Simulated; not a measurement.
# Bands by layer and vacuum level of bilayer HfNCl, part 4 of 4

Aim: the bands that angle-resolved photoemission would see on bilayer HfNCl, and the vacuum level. Spin–orbit coupling is left out of the bands unless a step names it.

DFT, PBEsol, plane-wave PAW, default files, scalar-relativistic.

So far, gap on the k-mesh (eV): step 2 (relaxing the atoms) 2.20; step 3 (layer-resolved bands, DOS and potential) 2.20; step 4 (field of 0.05 V/Å) 2.14; step 5 (field of 0.1 V/Å) 2.06; step 6 (field of 0.2 V/Å) 1.88.

## (7) Field of 0.3 V/Å

A field of 0.3 V/Å is put across the sheets, as a gate would, with the atoms held; the dipole correction keeps the images out.

Input file input.yaml:

```yaml
crystal:
  lattice:
    - [3.5645868965, -3.0e-10, 0.0]
    - [-1.782293448, 3.0870228065, 0.0]
    - [0.0, 0.0, 30.7283645814]
  atoms:
    - { symbol: Cl, position: [0.0, 0.0, 0.7447945795] }
    - { symbol: Hf, position: [0.3333333333, 0.6666666667, 0.6868394016] }
    - { symbol: "N", position: [0.6666666667, 0.3333333333, 0.6726548718] }
    - { symbol: "N", position: [0.3333333333, 0.6666666667, 0.617208587] }
    - { symbol: Hf, position: [0.6666666667, 0.3333333333, 0.6030409667] }
    - { symbol: Cl, position: [0.0, 0.0, 0.5454709503] }
    - { symbol: Cl, position: [0.3333333333, 0.6666666667, 0.4545290497] }
    - { symbol: Hf, position: [0.6666666667, 0.3333333333, 0.3969590333] }
    - { symbol: "N", position: [0.0, 0.0, 0.382791413] }
    - { symbol: "N", position: [0.6666666667, 0.3333333333, 0.3273451282] }
    - { symbol: Hf, position: [0.0, 0.0, 0.3131605984] }
    - { symbol: Cl, position: [0.3333333333, 0.6666666667, 0.2552054205] }
kpoints:
  mp_grid: { grid: [12, 12, 1] }
  band_path:
    path:
      - [0.3333333333333, 0.3333333333333, 0.0]
      - [0.0, 0.0, 0.0]
      - [0.5, 0.0, 0.0]
      - [0.3333333333333, 0.3333333333333, 0.0]
    npoints: 16
scf:
  occupations: { method: fermi_dirac, width: 0.02 }
  n_extra_bands: 12
hamiltonian:
  xc: pbesol
  pseudopotentials: { kind: paw }
output:
  forces: true
  write_potential: true
  volumetric_format: []
  fatbands: true
efield:
  axis: 3
  dipole_correction: true
  amplitude: 0.3
```

Run with:

```bash
$ dft run input.yaml --threads 4 --pin off --max-ram 11264MiB --backend cpu --events-out ev --progress --plain --runs-dir out
```

Numbers of over 12 decimals in the logs are rounded to 6 here.

Log:

```text
[...]
Crystal: 12 atoms, lattice volume = 338.134 Å³
Basis set: ecut = 420 eV, 6529 PW (Γ), exchange–correlation on 48×48×432 points (8 copies of the dense FFT grid, shifted against one another)
Bands: 88, of which v1, the nominal top of the filled ones, is band 76 counted from 1 (75 counted from 0)
Symmetry: 6 space group operations
k-points: 19 of 144 (time reversal used)
[...]
SCF iter   1: F=—  HF=-68185.941127 eV  |F-HF|=—  |Δ(HF+E_count)|=         —  Δρ=1.04e-1  dr2=5.25e1  ethr=3.10e-3  p=0.307 e·Å  D=1.64e-1 V/Å  ΔV_dip=-5.05 eV  dr2_dipole=1.88e-2  V_vac-E_F(+/−)=9.24/6.19 eV  ⟨swp⟩=6.9  Hψ=6394  notcnv=0  defer=5
[...]
SCF iter  11: F=-68172.222244 eV  HF=-68172.222244 eV  |F-HF|=1.11e-8  |Δ(HF+E_count)|=   3.21e-8  Δρ=2.22e-6  dr2=2.00e-8  ethr=6.58e-11  p=0.253 e·Å  D=1.35e-1 V/Å  ΔV_dip=-4.16 eV  dr2_dipole=2.65e-9  V_vac-E_F(+/−)=7.37/3.43 eV  ⟨swp⟩=22.5  Hψ=17178  notcnv=0
SCF 1 converged in 11 iterations: F = -68172.222244 eV  dr2 = 2.00e-8
[...]
SCF converged after 11 iterations
Free energy (F): -68172.222244 eV
[...]
Internal energy: -68172.222244 eV  (E = F + TS)
E sigma→0 (E₀):  -68172.222244 eV
Fermi energy:    4.879558 eV
Dipole field:    D = 0.135344 V/Å  (p = 0.252909 e·Å, saw-weighted, corrected)
Work function:   not extracted (applied field tilts the vacuum); planar V_es + V_field profile in the machine report
[...]
--- Forces (eV/Å), atoms counted from 1 ---
  atom   1  Cl     0.00000000     0.00000000    -0.01191296
  atom   2  Hf     0.00000000     0.00000000     0.25037528
  atom   3  N     -0.00000000    -0.00000000    -0.11252661
  atom   4  N      0.00000000     0.00000000    -0.09869845
  atom   5  Hf    -0.00000000     0.00000000     0.20151610
  atom   6  Cl     0.00000000     0.00000000    -0.06367443
  atom   7  Cl     0.00000000     0.00000000    -0.06895730
  atom   8  Hf     0.00000000     0.00000000     0.16403513
  atom   9  N     -0.00000000     0.00000000    -0.13421028
  atom  10  N      0.00000000     0.00000000    -0.12062320
  atom  11  Hf    -0.00000000    -0.00000000     0.11887062
  atom  12  Cl     0.00000000    -0.00000000    -0.12412662
  max |Σ_I F_I| component: 6.73e-5 eV/Å
--- Band table (eV; the first three rows and the last of 19) ---
  k-point 0: bands = [... 72 lower, 2.8433, 2.8433, 3.4007, 4.0317, 6.8409, 6.8409, 7.2528, 7.4453, ... 8 higher]
  k-point 1: bands = [... 72 lower, 2.6253, 2.8132, 3.4030, 4.0122, 6.9021, 6.9156, 7.3078, 7.5067, ... 8 higher]
  k-point 2: bands = [... 72 lower, 2.4677, 2.7416, 3.2711, 3.8711, 7.0402, 7.0530, 7.5910, 7.6552, ... 8 higher]
  k-point 18: bands = [... 72 lower, 2.6786, 2.7377, 3.2964, 3.9012, 5.7174, 6.3226, 6.9899, 7.5933, ... 8 higher]
```

Run time: 65 s. Hardware: 4 threads of Arm Neoverse V2, shared host; peak memory 1.4 GiB.

Numbers from this step:

| Item | Value |
| --- | --- |
| free energy | -68172.2222 eV |
| Fermi energy | 4.880 eV |
| gap on the k-mesh | 1.686 eV |
| gap on the path | 1.686 eV |
| least direct gap on the path | 1.816 eV |
| dipole of the cell along the normal | 0.253 e*A |

Electronic bands along the path, in eV, zero at the valence-band maximum; v1 is the highest filled band, c1 the lowest empty one:

```
  point     v4     v3     v2     v1    c1    c2    c3    c4
      K  -1.35  -1.29  -0.73  -0.13  1.69  2.29  2.96  3.56
halfway  -1.45  -1.39  -1.05  -0.44  3.02  3.58  3.63  4.13
      Γ  -1.19  -1.19  -0.63   0.00  2.81  2.81  3.22  3.41
halfway  -1.51  -1.31  -0.99  -0.38  3.21  3.21  3.81  3.82
      M  -1.26  -1.16  -0.66  -0.55  2.88  3.49  3.67  4.00
halfway  -1.38  -0.96  -0.77  -0.35  2.12  2.73  3.41  4.01
      K  -1.35  -1.29  -0.73  -0.13  1.69  2.29  2.96  3.56
```

Side by side:

```
              quantity  this run  base run  difference
gap on the k-mesh (eV)    1.6858    2.2045      -0.519
```

The two runs differ clearly in the gap on the k-mesh: 1.69 eV against 2.20 eV.

## (8) Field of 0.4 V/Å

A field of 0.4 V/Å is put across the sheets, as a gate would, with the atoms held; the dipole correction keeps the images out.

input.yaml, as its differences from that of step 7:

```diff
@@ -41,2 +41,2 @@
   dipole_correction: true
-  amplitude: 0.3
+  amplitude: 0.4
```

Log:

```text
[...]
Crystal: 12 atoms, lattice volume = 338.134 Å³
Basis set: ecut = 420 eV, 6529 PW (Γ), exchange–correlation on 48×48×432 points (8 copies of the dense FFT grid, shifted against one another)
Bands: 88, of which v1, the nominal top of the filled ones, is band 76 counted from 1 (75 counted from 0)
Symmetry: 6 space group operations
k-points: 19 of 144 (time reversal used)
[...]
SCF iter   1: F=—  HF=-68185.987117 eV  |F-HF|=—  |Δ(HF+E_count)|=         —  Δρ=1.04e-1  dr2=5.26e1  ethr=3.10e-3  p=0.425 e·Å  D=2.27e-1 V/Å  ΔV_dip=-6.99 eV  dr2_dipole=4.25e-2  V_vac-E_F(+/−)=9.70/5.88 eV  ⟨swp⟩=7.1  Hψ=6350  notcnv=0  defer=7
[...]
SCF iter  11: F=-68172.251763 eV  HF=-68172.251763 eV  |F-HF|=2.26e-8  |Δ(HF+E_count)|=   3.05e-8  Δρ=3.00e-6  dr2=3.51e-8  ethr=6.58e-11  p=0.337 e·Å  D=1.81e-1 V/Å  ΔV_dip=-5.55 eV  dr2_dipole=4.75e-9  V_vac-E_F(+/−)=7.99/2.75 eV  ⟨swp⟩=22.6  Hψ=17328  notcnv=0
SCF 1 converged in 11 iterations: F = -68172.251763 eV  dr2 = 3.51e-8
[...]
SCF converged after 11 iterations
Free energy (F): -68172.251763 eV
[...]
Internal energy: -68172.251763 eV  (E = F + TS)
E sigma→0 (E₀):  -68172.251763 eV
Fermi energy:    4.876741 eV
Dipole field:    D = 0.180484 V/Å  (p = 0.337260 e·Å, saw-weighted, corrected)
Work function:   not extracted (applied field tilts the vacuum); planar V_es + V_field profile in the machine report
[...]
--- Forces (eV/Å), atoms counted from 1 ---
  atom   1  Cl     0.00000000     0.00000000    -0.03272117
  atom   2  Hf     0.00000000     0.00000000     0.31181104
  atom   3  N     -0.00000000     0.00000000    -0.15143359
  atom   4  N      0.00000000     0.00000000    -0.13738914
  atom   5  Hf    -0.00000000    -0.00000000     0.26254308
  atom   6  Cl    -0.00000000     0.00000000    -0.08741834
  atom   7  Cl     0.00000000     0.00000000    -0.08934457
  atom   8  Hf     0.00000000     0.00000000     0.22468989
  atom   9  N     -0.00000000     0.00000000    -0.17313047
  atom  10  N     -0.00000000     0.00000000    -0.15933911
  atom  11  Hf    -0.00000000    -0.00000000     0.18041848
  atom  12  Cl    -0.00000000    -0.00000000    -0.14860517
  max |Σ_I F_I| component: 8.09e-5 eV/Å
--- Band table (eV; the first three rows and the last of 19) ---
  k-point 0: bands = [... 72 lower, 2.9798, 2.9798, 3.3068, 4.1271, 6.7380, 6.7380, 7.1475, 7.5434, ... 8 higher]
  k-point 1: bands = [... 72 lower, 2.7532, 2.9437, 3.3078, 4.1107, 6.7991, 6.8120, 7.2054, 7.6048, ... 8 higher]
  k-point 2: bands = [... 72 lower, 2.5479, 2.8614, 3.1736, 3.9718, 6.9361, 6.9500, 7.4931, 7.7487, ... 8 higher]
  k-point 18: bands = [... 72 lower, 2.7661, 2.8502, 3.1952, 4.0009, 5.6142, 6.4207, 6.8895, 7.6933, ... 8 higher]
```

It took 65 s on 4 threads; peak memory 1.4 GiB; 4.3 min of CPU time.

This step gave:

* free energy: -68172.2518 eV
* Fermi energy: 4.877 eV
* gap on the k-mesh: 1.487 eV
* gap on the path: 1.487 eV
* least direct gap on the path: 1.613 eV
* valence top on path: 2.00e-4 eV
* dipole of the cell along the normal: 0.337 e*A

Electronic bands along the path, in eV, zero at the valence-band maximum; v1 is the highest filled band, c1 the lowest empty one:

```csv
point,v4,v3,v2,v1,c1,c2,c3,c4
K,-1.36,-1.28,-0.93,-0.13,1.49,2.29,2.76,3.57
halfway,-1.44,-1.40,-1.25,-0.44,2.82,3.39,3.63,3.94
Γ,-1.15,-1.15,-0.82,0.00,2.61,2.61,3.02,3.42
halfway,-1.52,-1.30,-1.18,-0.38,3.01,3.01,3.71,3.82
M,-1.36,-1.30,-0.65,-0.54,2.69,3.47,3.49,3.81
halfway,-1.55,-1.15,-0.77,-0.35,1.92,2.73,3.21,4.02
K,-1.36,-1.28,-0.93,-0.13,1.49,2.29,2.76,3.57
```

The two runs compared:

| quantity | this run | base run | difference |
| --- | --- | --- | --- |
| gap on the k-mesh (eV) | 1.4871 | 2.2045 | -0.717 |

One result that differs is the gap on the k-mesh, 1.49 eV against 2.20 eV.

## (9) What came out

```yaml
ionisation_potential: 6.56 eV
electron_affinity_kohn_sham: 4.36 eV
hf_5d_centre_of_the_filled_part_above_minus_10_ev_from_the_plotted_curve_layer_3: -3.17 eV
```

What this shows: The valence top of bilayer HfNCl lies 6.56 eV below the vacuum and the lowest empty level 4.36 eV. The gap on the path is indirect, from Γ to K. At 21.2 eV the valence spectrum has its highest listed peaks within 9.35 eV at 0.6 eV (N 2p), 1.7 eV (Cl 3p), 3.3 eV (mixed, Cl 3p leading) and 3.9 eV (mixed, Cl 3p leading). At 1486.7 eV the valence spectrum has its highest listed peak within 13 eV at 10.8 eV (Hf 4f). The shell named is the one with most of the intensity, cross sections included, not always the one with most states there. In the main run, from 1486.7 eV towards hard X-rays the Cl 3s share grows by 10 points, as its cross section falls more slowly with photon energy than those of the shells it gains on. With a field of 0.4 V/Å along the normal, the gap moves from 2.20 to 1.49 eV. The structure comes from a computed Materials Project entry, not from a measurement. The in-plane lattice is the parent's, not this functional's own, and band edges are sensitive to such strain. Semilocal functionals put filled localised shells such as Hf 4f too near the top of the filled states. Spin–orbit coupling is left out, which matters for the heavy atoms here. The affinity uses the Kohn–Sham gap, which is too small, so the true affinity is lower and the true ionisation potential usually higher.

[Logs are printed without paths, hosts, clocks, repeated set-up lines and the standing remarks that a program may print on its own settings, such as how far it seeks lower states.]

[Hosts, paths, dates, database ids (printed as entryN), source tags and the programs' standing remarks are cut or masked in the printed files.]

[Maps of the electrostatic potential energy from the program leave out the sawtooth potential of an applied field or a dipole correction, so their vacuum need not be flat; work functions include it.]
